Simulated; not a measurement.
## Angle-resolved view of the (111) face of fcc Al (5-atom slab)

Aim: the bands that angle-resolved photoemission would see on the (111) face of fcc Al (5-atom slab), and the vacuum level.

From the literature, measured:
- Work function, clean Al(111): 4.24 eV (quoted literature experimental value). Quoted in “Microstructure, Corrosion and Mechanical Properties of TiC Particles/Al-5Mg Composite Fillers for Tungsten Arc Welding of 5083 Aluminum Alloy”, 2019, pmc:6766326.

Method: DFT, PBEsol, plane-wave PAW, scalar-relativistic; PAW set soft_1.

**1. Set-up**

The cell holds 5 atoms: 5 Al. Its edges and angles: a = 2.864 Å, b = 2.864 Å, c = 23.353 Å, α = 90.0°, β = 90.0°, γ = 60.0°. It derives from Al. How the cell was made: stoichiometric; both faces alike; layers: 5. Regions: L1, 1 atom (1 Al); L2, 1 atom (1 Al); L3, 1 atom (1 Al); rest, 2 atoms (2 Al). Vacuum lies along c.

**2. Relaxation**

Levels and vacuum steps follow bond lengths, so the atoms are relaxed first. 1 atoms are held to stand for the bulk.

Contents of input.yaml:

```yaml
crystal:
  lattice:
    - [2.8637824638, 0.0, 0.0]
    - [1.4318912319, 2.4801083646, 0.0]
    - [0.0, 0.0, 23.3530743609]
  atoms:
    - { symbol: Al, position: [0.0, 0.0, 0.700253599] }
    - { symbol: Al, position: [0.666666667, 0.666666667, 0.600126799] }
    - { symbol: Al, position: [0.333333333, 0.333333333, 0.5] }
    - { symbol: Al, position: [0.0, 0.0, 0.399873201] }
    - { symbol: Al, position: [0.666666667, 0.666666667, 0.299746401] }
kpoints:
  mp_grid: { grid: [12, 12, 1] }
scf:
  occupations: { method: fermi_dirac, width: 0.05 }
  n_extra_bands: 8
hamiltonian:
  xc: pbesol
  pseudopotentials: { kind: paw, paw: { folder: soft_1 }, xc_functional: pbe }
output:
  forces: true
  write_potential: true
  volumetric_format: []
relax:
  f_tol: 0.03
  max_steps: 45
  constraints: [{ sites: [2] }]
```

Command:

```sh
dft run input.yaml --threads 4 --pin off --max-ram 11264MiB --backend cpu --events-out ev --progress --plain --runs-dir out
```

Numbers of over 12 decimals in the logs are rounded to 6 here.

The program printed:

```text
scf.n_extra_bands = 8 over 8 filled bands (N_el = 15.0): the run solves 16 bands
Engine: dft, aarch64-unknown-linux-gnu
Pseudopotentials: kind: paw
Pseudopotential: Al, paw, valence charge 3, recommended cutoff 420 eV (normal), soft_1/Al.paw
Functional definition: PBEsol
  exchange = pbesol_x
  correlation = pbesol_c
Crystal: 5 atoms, lattice volume = 165.865 Å³
Basis set: ecut = 420 eV, 3271 PW (Γ), exchange–correlation on 40×40×320 points (8 copies of the dense FFT grid, shifted against one another)
Bands: 16, of which v1, the nominal top of the filled ones, is band 8 counted from 1 (7 counted from 0)
Symmetry: 12 space group operations
Space group: P-3m1 (ITA 164), of the structure as read, at distance tolerance 5.5e-5 Å
k-points: 19 of 144
Non-local potential: Al, projectors of the file, l = 0: 2, l = 1: 2, l = 2: 1
PAW form: soft (Blöchl's): semilocal exchange-correlation on the pseudo side does not see the compensation charge
PAW frozen core: Al, regenerated for the run's functional, and the local potential with it (the file was generated under x = pbe(κ = 0.804, μ = 0.219515), c = pbe(β = 0.066725))
PAW one-centre angular grid: Al, 110 points (default); XC on 64 Gauss nodes
Initial density: superposition of atomic densities (neutral atoms: chi_scale 0, normalization atom)
Initial wavefunctions: pseudopotential atomic-orbital guess
Functional: x = pbesol(κ = 0.804, μ = 0.123457), c = pbesol(β = 0.046)
SCF iter   1: F=—  HF=-2622.618687 eV  |F-HF|=—  |Δ(HF+E_count)|=         —  Δρ=1.94e-2  dr2=5.94e0  ethr=3.10e-3  ⟨swp⟩=10.1  Hψ=2634  notcnv=0  defer=3
preconditioner: auto → LDOS  [metal: Δε(μ)=0.050 eV  Ē_g=7.966 eV  σ=0.050 eV  W_gap=0.25  n_scr=12 (ndim 8)  ℏωp=11.2 eV  f_vac=0.375  D(μ)=3.03/eV (n_scr^D=12)  β→1.0]
SCF iter   2: F=—  HF=-2621.897998 eV  |F-HF|=—  |Δ(HF+E_count)|=   7.21e-1  Δρ=7.78e-3  dr2=1.78e-1  ethr=3.10e-3  ⟨swp⟩=3.8  Hψ=724  notcnv=0  defer=42
SCF iter   3: F=—  HF=-2621.895127 eV  |F-HF|=—  |Δ(HF+E_count)|=   2.87e-3  Δρ=1.81e-3  dr2=3.62e-2  ethr=1.19e-3  ⟨swp⟩=2.4  Hψ=465  notcnv=0  defer=42
SCF iter   4: F=—  HF=-2621.889557 eV  |F-HF|=—  |Δ(HF+E_count)|=   5.57e-3  Δρ=4.36e-4  dr2=2.01e-3  ethr=2.41e-4  ⟨swp⟩=2.7  Hψ=463  notcnv=0  defer=42
SCF iter   5: F=—  HF=-2621.889309 eV  |F-HF|=—  |Δ(HF+E_count)|=   2.48e-4  Δρ=9.77e-5  dr2=9.21e-5  ethr=1.34e-5  ⟨swp⟩=2.1  Hψ=403  notcnv=0  defer=42
SCF iter   6: F=-2621.889299 eV  HF=-2621.889301 eV  |F-HF|=2.72e-6  |Δ(HF+E_count)|=   7.67e-6  Δρ=1.59e-5  dr2=3.93e-6  ethr=1.50e-7  ⟨swp⟩=11.9  Hψ=2239  notcnv=0
SCF 1 converged in 6 iterations: F = -2621.889299 eV  dr2 = 3.93e-6
  Residual-converged pass: ⟨swp⟩=1.1  Hψ=381  notcnv=0  max |occ|·‖R‖ = 6.5e-9 eV (tolerance 1.0e-8 eV)  dr2=3.93e-6  dr2_onsite=1.01e-8  max |Δocc| = 4.3e-11
  greatest PAW one-centre occupation: 0.464 electrons in one spin orbital (limit 2), on the Al atom at site 4 (counted from 0), in its partial waves of l = 0
relax step   1: F+E_penalty+E_count = -2621.88929857 eV  Δ(F+E_penalty+E_count) = +0.000e0 eV  max|allowed force component| = 8.283e-2 eV/Å  Δτ_max = 0.0000 Å  (6 SCF iters, dr2 threshold 2.25e-5 eV, accepted)
Initial density: handed on by an earlier stage of this run
Initial wavefunctions: those handed on with the density
iter 1 solved again at ethr=3.25e-4 eV; its pass at ethr=3.10e-3 eV (dr2=4.87e-2 eV) is discarded
SCF iter   1: F=—  HF=-2621.895777 eV  |F-HF|=—  |Δ(HF+E_count)|=         —  Δρ=1.30e-3  dr2=5.05e-2  ethr=3.25e-4  ⟨swp⟩=1.8  Hψ=1402  notcnv=0  defer=40
preconditioner: auto → LDOS  [metal: Δε(μ)=0.066 eV  Ē_g=7.709 eV  σ=0.050 eV  W_gap=0.31  n_scr=12 (ndim 8)  ℏωp=11.2 eV  f_vac=0.394  D(μ)=2.10/eV (n_scr^D=10)  β→1.0]
SCF iter   2: F=—  HF=-2621.892890 eV  |F-HF|=—  |Δ(HF+E_count)|=   2.89e-3  Δρ=3.33e-4  dr2=6.71e-4  ethr=3.25e-4  ⟨swp⟩=1.5  Hψ=284  notcnv=0  defer=40
SCF iter   3: F=—  HF=-2621.892616 eV  |F-HF|=—  |Δ(HF+E_count)|=   2.74e-4  Δρ=1.10e-4  dr2=1.57e-4  ethr=4.48e-6  ⟨swp⟩=2.0  Hψ=437  notcnv=0  defer=40
SCF iter   4: F=—  HF=-2621.892607 eV  |F-HF|=—  |Δ(HF+E_count)|=   8.64e-6  Δρ=2.99e-5  dr2=2.38e-5  ethr=1.05e-6  ⟨swp⟩=1.3  Hψ=270  notcnv=0  defer=40
SCF iter   5: F=—  HF=-2621.892620 eV  |F-HF|=—  |Δ(HF+E_count)|=   1.32e-5  Δρ=4.98e-6  dr2=2.40e-7  ethr=1.58e-7  ⟨swp⟩=1.3  Hψ=298  notcnv=0  defer=40
SCF iter   6: F=-2621.892621 eV  HF=-2621.892621 eV  |F-HF|=2.55e-8  |Δ(HF+E_count)|=   2.12e-7  Δρ=2.10e-6  dr2=3.41e-8  ethr=6.67e-10  ⟨swp⟩=10.1  Hψ=1687  notcnv=0
SCF 2 converged in 6 iterations: F = -2621.892621 eV  dr2 = 3.41e-8
relax step   2: F+E_penalty+E_count = -2621.89262057 eV  Δ(F+E_penalty+E_count) = -3.322e-3 eV  max|allowed force component| = 1.960e-2 eV/Å  Δτ_max = 0.0377 Å  (6 SCF iters, accepted)
NSCF: frozen V_eff on 19 k-points
the band table was solved once a step of the walk had ended and its energy, with any forces and stress, was formed, with the checks that follow a solve (3133 applications of the Hamiltonian). They found nothing against the state; the energy, forces and stress were not computed again (output.eigenvalues in the input reference)
WARN: The output density's exchange-correlation potential varies sharply where the density is thin. Do not read a vacuum level from v_tot or v_xc, or from such a field of the output density. On a cell that repeats whose density bears no net charge and no dipole along the vacuum's axis use v_es (v_loc + v_h of the components); under efield.dipole_correction with no amplitude use v_es + v_field, which holds any externa [...]
SCF converged after 6 iterations
Free energy (F): -2621.892621 eV
Harris-Foulkes:  -2621.892621 eV  (|F-HF|=2.55e-8)
Internal energy: -2621.874115 eV  (E = F + TS)
E sigma→0 (E₀):  -2621.883368 eV
Entropy (-TS):   -0.018505 eV (-3.701 meV/atom)
Fermi energy:    1.876315 eV
--- Per-component energies (eV) ---
  E_band       = -35.157216
  E_kinetic    = 109.034410
  E_local      = -2800.811828  (includes V_loc(G=0)·N_el)
  E_nonlocal   = 50.557604
  E_hartree    = 1383.442104
  E_xc         = -184.705093
  E_vxc        = -143.678250  (∫ρ·V_xc dr)
  E_paw        = -2283.415076  (= ΣΔE_a)
  E_vpaw       = -17.138117  (= ΣTr[D̂ρ^β])
  E_aug_tail   = -0.000013  (compensation charges beyond the density's cutoff)
  E_ewald      = 1103.928081
  E_core_change = 0.095695  (= ΣΔE_core)
  E_smearing   = -0.018505  (= −TS)
  E_closure    = -0.000000  (closes the sum)
  Σ components = -2621.892621   (vs F -2621.892621, Δ=0.00e0)
--- Forces (eV/Å), atoms counted from 1 ---
  atom   1  Al    -0.00000000     0.00000000    -0.01960493
  atom   2  Al    -0.00000000     0.00000000     0.00717689
  atom   3  Al     0.00000000    -0.00000000     0.00000000
  atom   4  Al     0.00000000    -0.00000000    -0.00717689
  atom   5  Al     0.00000000    -0.00000000     0.01960493
  max |Σ_I F_I| component: 9.25e-18 eV/Å
--- Band table (eV; the first three rows and the last of 19) ---
  k-point 0: bands = [... 4 lower, -3.6916, -1.6725, 0.7889, 3.1388, 4.9894, 6.1177, 6.2845, 8.2887, ... 4 higher]
  k-point 1: bands = [... 4 lower, -3.5279, -1.5165, 0.9446, 3.2917, 5.1465, 6.2781, 6.4442, 8.4308, ... 4 higher]
  k-point 2: bands = [... 4 lower, -3.0389, -1.0491, 1.4064, 3.7348, 5.5807, 6.6500, 6.8621, 7.1907, ... 4 higher]
  k-point 18: bands = [... 4 lower, -0.5355, -0.5355, 0.2881, 0.2881, 0.7904, 1.5708, 2.5246, 2.5246, ... 4 higher]
--- Relaxed structure (2 steps of the walk, 2 accepted, 0 SCFs on fresh bases) ---
  F+E_penalty+E_count = -2621.89262057 eV   max|allowed force component| = 1.960e-2 eV/Å
  atoms:
    - { symbol: Al, position: [-2.667026548389419e-19, -1.1102230256591327e-18, 0.698856] }
    - { symbol: Al, position: [0.666667, 0.666667, 0.598512] }
    - { symbol: Al, position: [0.333333, 0.333333, 0.5] }
    - { symbol: Al, position: [-2.0847473736843017e-18, -1.1102230256591325e-18, 0.401488] }
    - { symbol: Al, position: [0.666667, 0.666667, 0.301144] }
```

The job ended after 2.3 s (4 threads of Arm Neoverse V1, shared host; peak memory 0.43 GiB; 8.4 s of CPU time).

Relaxation path:

| step | energy less that of the first step (eV) | largest force component (eV/Å) |
| --- | --- | --- |
| 1 | 0.0000 | 0.0828 |
| 2 | -0.0033 | 0.0196 |

Forces are held to the 12 operations that the run works with; a distortion that breaks them can't arise in this run.

The atoms that moved most (Å):

```csv
atom,dx,dy,dz,length
Al4,0.000,0.000,0.038,0.038
Al2,0.000,0.000,-0.038,0.038
Al5,0.000,0.000,0.033,0.033
Al1,0.000,0.000,-0.033,0.033
```

The relaxed structure:

```xyz
5
Lattice="2.8638 0.0000 0.0000 1.4319 2.4801 0.0000 0.0000 0.0000 23.3531" Properties=species:S:1:pos:R:3
Al    0.0000    0.0000   16.3204
Al    2.8638    1.6534   13.9771
Al    1.4319    0.8267   11.6765
Al    0.0000    0.0000    9.3760
Al    2.8638    1.6534    7.0326
```

This step gave:

```yaml
free_energy: -2621.8926 eV
energy_at_zero_smearing: -2621.8834 eV
smearing_term_ts: 0.01851 eV
fermi_energy: 1.876 eV
symmetry_operations: 12
work_function_upper_face: 4.182 eV
work_function_lower_face: 4.182 eV
```

The relaxation ends 0.7 meV an atom lower, with a largest force component of 0.020 eV/Å on the free atoms.

**3. Bands by layer**

This is the main run. States are solved along the surface zone's path and weighed by where they lie along the normal, since photoemission sees the top layers.

Contents of input.yaml:

```yaml
crystal:
  lattice:
    - [2.8637824638, 0.0, 0.0]
    - [1.4318912319, 2.4801083646, 0.0]
    - [0.0, 0.0, 23.3530743609]
  atoms:
    - { symbol: Al, position: [0.0, 0.0, 0.6988560322] }
    - { symbol: Al, position: [0.6666666667, 0.6666666667, 0.5985121814] }
    - { symbol: Al, position: [0.3333333333, 0.3333333333, 0.5] }
    - { symbol: Al, position: [0.0, 0.0, 0.4014878186] }
    - { symbol: Al, position: [0.6666666667, 0.6666666667, 0.3011439678] }
kpoints:
  mp_grid: { grid: [18, 18, 1] }
scf:
  occupations: { method: fermi_dirac, width: 0.05 }
  n_extra_bands: 8
hamiltonian:
  xc: pbesol
  pseudopotentials: { kind: paw, paw: { folder: soft_1 }, xc_functional: pbe }
output:
  forces: true
  write_potential: true
  volumetric_format: []
  dos:
    projected: true
    de: 0.05
    e_range: [-30, 12]
    method: { smearing: { sigma: 0.15, scheme: gaussian } }
  eigenstates:
    kpoints:
      - [-0.33333333, 0.33333333, 0.0]
      - [-0.36666667, 0.31666667, 0.0]
      - [-0.4, 0.3, 0.0]
      - [-0.43333333, 0.28333333, 0.0]
      - [-0.46666667, 0.26666667, 0.0]
      - [0.5, 0.25, 0.0]
      # [... 40 more points ...]
      - [-0.36666667, 0.26666667, 0.0]
      - [-0.35, 0.3, 0.0]
    e_range: [-8.0, 4.0]
    unfold:
      supercell_matrix: [[1, 0, 0], [0, 1, 0], [0, 0, 1]]
      layers:
        axis: 3
        edges: [0.129861, 0.426116, 0.426216, 0.573784, 0.573884, 0.870139]
```

The program printed:

```text
[...]
Crystal: 5 atoms, lattice volume = 165.865 Å³
Basis set: ecut = 420 eV, 3271 PW (Γ), exchange–correlation on 40×40×320 points (8 copies of the dense FFT grid, shifted against one another)
Bands: 16, of which v1, the nominal top of the filled ones, is band 8 counted from 1 (7 counted from 0)
Symmetry: 12 space group operations
[...]
k-points: 37 of 324
[...]
SCF iter   1: F=—  HF=-2622.633668 eV  |F-HF|=—  |Δ(HF+E_count)|=         —  Δρ=1.98e-2  dr2=6.69e0  ethr=3.10e-3  ⟨swp⟩=10.4  Hψ=5208  notcnv=0  defer=5
[...]
SCF iter   8: F=-2621.871090 eV  HF=-2621.871090 eV  |F-HF|=1.01e-8  |Δ(HF+E_count)|=   1.78e-8  Δρ=9.20e-7  dr2=1.12e-8  ethr=6.67e-10  ⟨swp⟩=19.1  Hψ=5195  notcnv=0
SCF 1 converged in 8 iterations: F = -2621.871090 eV  dr2 = 1.12e-8
[...]
NSCF: frozen V_eff on 48 k-points
[...]
SCF converged after 8 iterations
Free energy (F): -2621.871090 eV
[...]
Internal energy: -2621.855702 eV  (E = F + TS)
E sigma→0 (E₀):  -2621.863396 eV
Entropy (-TS):   -0.015388 eV (-3.078 meV/atom)
Fermi energy:    1.870787 eV
[...]
--- Forces (eV/Å), atoms counted from 1 ---
  atom   1  Al    -0.00000000     0.00000000    -0.01473523
  atom   2  Al    -0.00000000     0.00000000     0.01840320
  atom   3  Al     0.00000000    -0.00000000     0.00000000
  atom   4  Al     0.00000000    -0.00000000    -0.01840320
  atom   5  Al     0.00000000    -0.00000000     0.01473523
  max |Σ_I F_I| component: 3.47e-18 eV/Å
--- Band table (eV; the first three rows and the last of 37) ---
  k-point 0: bands = [... 4 lower, -3.6731, -1.6569, 0.8039, 3.1506, 4.9886, 6.1089, 6.2728, 8.2828, ... 4 higher]
  k-point 1: bands = [... 4 lower, -3.6003, -1.5875, 0.8732, 3.2188, 5.0588, 6.1805, 6.3441, 8.3481, ... 4 higher]
  k-point 2: bands = [... 4 lower, -3.3822, -1.3795, 1.0801, 3.4213, 5.2664, 6.3921, 6.5543, 8.4921, ... 4 higher]
  k-point 36: bands = [... 4 lower, -0.5151, -0.5151, 0.3141, 0.3141, 0.8269, 1.6011, 2.5465, 2.5465, ... 4 higher]
```

Elapsed: 4.5 s, on 4 threads; peak memory 0.45 GiB.

The column dr2 measures how far the density is from self-consistency, as an energy; F and HF (Harris–Foulkes) agree once it is small.

Numbers from this step:

```yaml
free_energy: -2621.8711 eV
energy_at_zero_smearing: -2621.8634 eV
smearing_term_ts: 0.01539 eV
fermi_energy: 1.871 eV
zero_of_energy: Fermi level
share_of_occupied_states_in_no_projected_shell: 0.0154 of the occupied states in the window
dos_at_the_fermi_level: 2.013 states/eV/cell
work_function_upper_face: 4.166 eV
work_function_lower_face: 4.166 eV
```

A(k,E), total over k along the path and E. Zero: Fermi level.

Ten even steps from '_' (0.0 eV⁻¹) to '@' (4.7 eV⁻¹), each cell a mean:
```
**..--..++==--::--______________::--::::::--__==##==--::--%%
..--==::--**____..--::______..--..__..::--__--::......++**..
..======**--________..--==--::______::==......______::--::::
##====##==--::________________________::____--..__..==::::++
____--==++__..::__________________..------==__**##**==--::::
--::++++::____..--______________::::____------..______--::--
--**::++--______..--..______..--..____..==__::________++##--
----##::__::________::--------________..::--::....--==++--::
**##++--__..::________________________::----..--====--__==%%
++**==....__....__________________..--__..::--==--..__..++::
@@++..__::____::..______________..::____--==..______::++--@@
%%==______::____::::__________::--____....::++----++**..++%%
--..::::__::..____..----------..______::__::::====--..++==++
..--......__::..____________________--____..==::__--##==++__
__..::__::____::__________________::____::__--**%%++--**____
__::..::__..____--..____________==____........--++##++______
____--......______::--..__..----______::__....----__________
____..::::__::________::----________::__....--..____________
______......__--__________________::..__::::::______________
______::..::____--______________::..__::..--________________
______..::..::____--::______..--..__::..--..________________
________::::..::____..--==--::____......::..________________
```
Columns: k along the path (Å⁻¹) from 0 to 3.46; rows upwards: E (eV) from -7.7 to 2.34.

A(k,E), top over k along the path and E. Zero: Fermi level.

Values in eV⁻¹, 12 rows by 16 columns, each cell a mean:
```
0.55 0.53 0.93 0.37 0.46 0.22 0.03 0.07 0.39 0.41 0.49 0.40 0.53 0.60 0.56 1.02
0.65 0.81 0.78 0.17 0.02 0.22 0.46 0.38 0.06 0.10 0.53 0.27 0.31 0.07 0.65 0.33
0.38 0.76 0.55 0.26 0.16 0.01 0.01 0.01 0.03 0.37 0.42 0.45 0.59 0.84 0.61 0.51
0.78 0.73 0.42 0.02 0.30 0.40 0.13 0.30 0.40 0.07 0.32 0.54 0.30 0.05 0.56 0.82
0.94 0.83 0.11 0.23 0.01 0.07 0.30 0.18 0.02 0.06 0.35 0.46 0.46 0.70 0.47 0.86
1.27 0.30 0.24 0.17 0.20 0.01 0.01 0.01 0.06 0.31 0.14 0.50 0.36 0.12 0.52 1.02
0.67 0.30 0.19 0.17 0.19 0.36 0.26 0.31 0.38 0.05 0.31 0.39 0.63 0.79 0.64 0.99
0.29 0.21 0.26 0.30 0.10 0.04 0.18 0.09 0.02 0.29 0.09 0.30 0.84 0.96 0.93 0.25
0.11 0.42 0.24 0.10 0.35 0.18 0.02 0.05 0.42 0.16 0.22 0.24 0.63 0.55 0.26 0.01
0.01 0.32 0.22 0.28 0.02 0.26 0.43 0.41 0.08 0.19 0.25 0.40 0.16 0.03 0.01 0.01
0.00 0.13 0.39 0.17 0.34 0.03 0.02 0.02 0.20 0.25 0.24 0.38 0.03 0.01 0.01 0.00
0.00 0.02 0.34 0.32 0.10 0.36 0.40 0.37 0.22 0.22 0.37 0.16 0.00 0.00 0.00 0.00
```
Columns: k along the path (Å⁻¹) from 0 to 3.46; rows upwards: E (eV) from -7.7 to 2.34.

A(k,E), middle over k along the path and E. Zero: Fermi level.

Ten even steps from '0' (0.00 eV⁻¹) to '9' (1.85 eV⁻¹), each cell a mean:
```
302032311000000012121103531124
023114000110000100112011011230
032323000001111000221110002111
533433100000000000010010013114
002150010000000000232303332211
112320001000000011001220000212
241530000200000110012010000552
224201000012121000011111023321
546200100000000000013102322046
255000110000000000200122200141
461010011000000001002200001425
940001001100000120000332344128
401100000022222100010113320237
221110100000000000100141012370
011020010000000001001033223810
020101001000000010000104697000
003111000110001100010105410000
002120100001110000201121000000
000101020000000002101030000000
000301002000000011010300000000
000110100210001210101200000000
000030010012321000101100000000
```
Columns: k along the path (Å⁻¹) from 0 to 3.46; rows upwards: E (eV) from -7.7 to 2.34.

(Part 1 of 3 ends here.)

[Logs are printed without paths, hosts, clocks, repeated set-up lines and the standing remarks that a program may print on its own settings, such as how far it seeks lower states.]

[Hosts, paths, dates, database ids (printed as entryN), source tags and the programs' standing remarks are cut or masked in the printed files.]

[Maps of the electrostatic potential energy from the program leave out the sawtooth potential of an applied field or a dipole correction, so their vacuum need not be flat; work functions include it.]
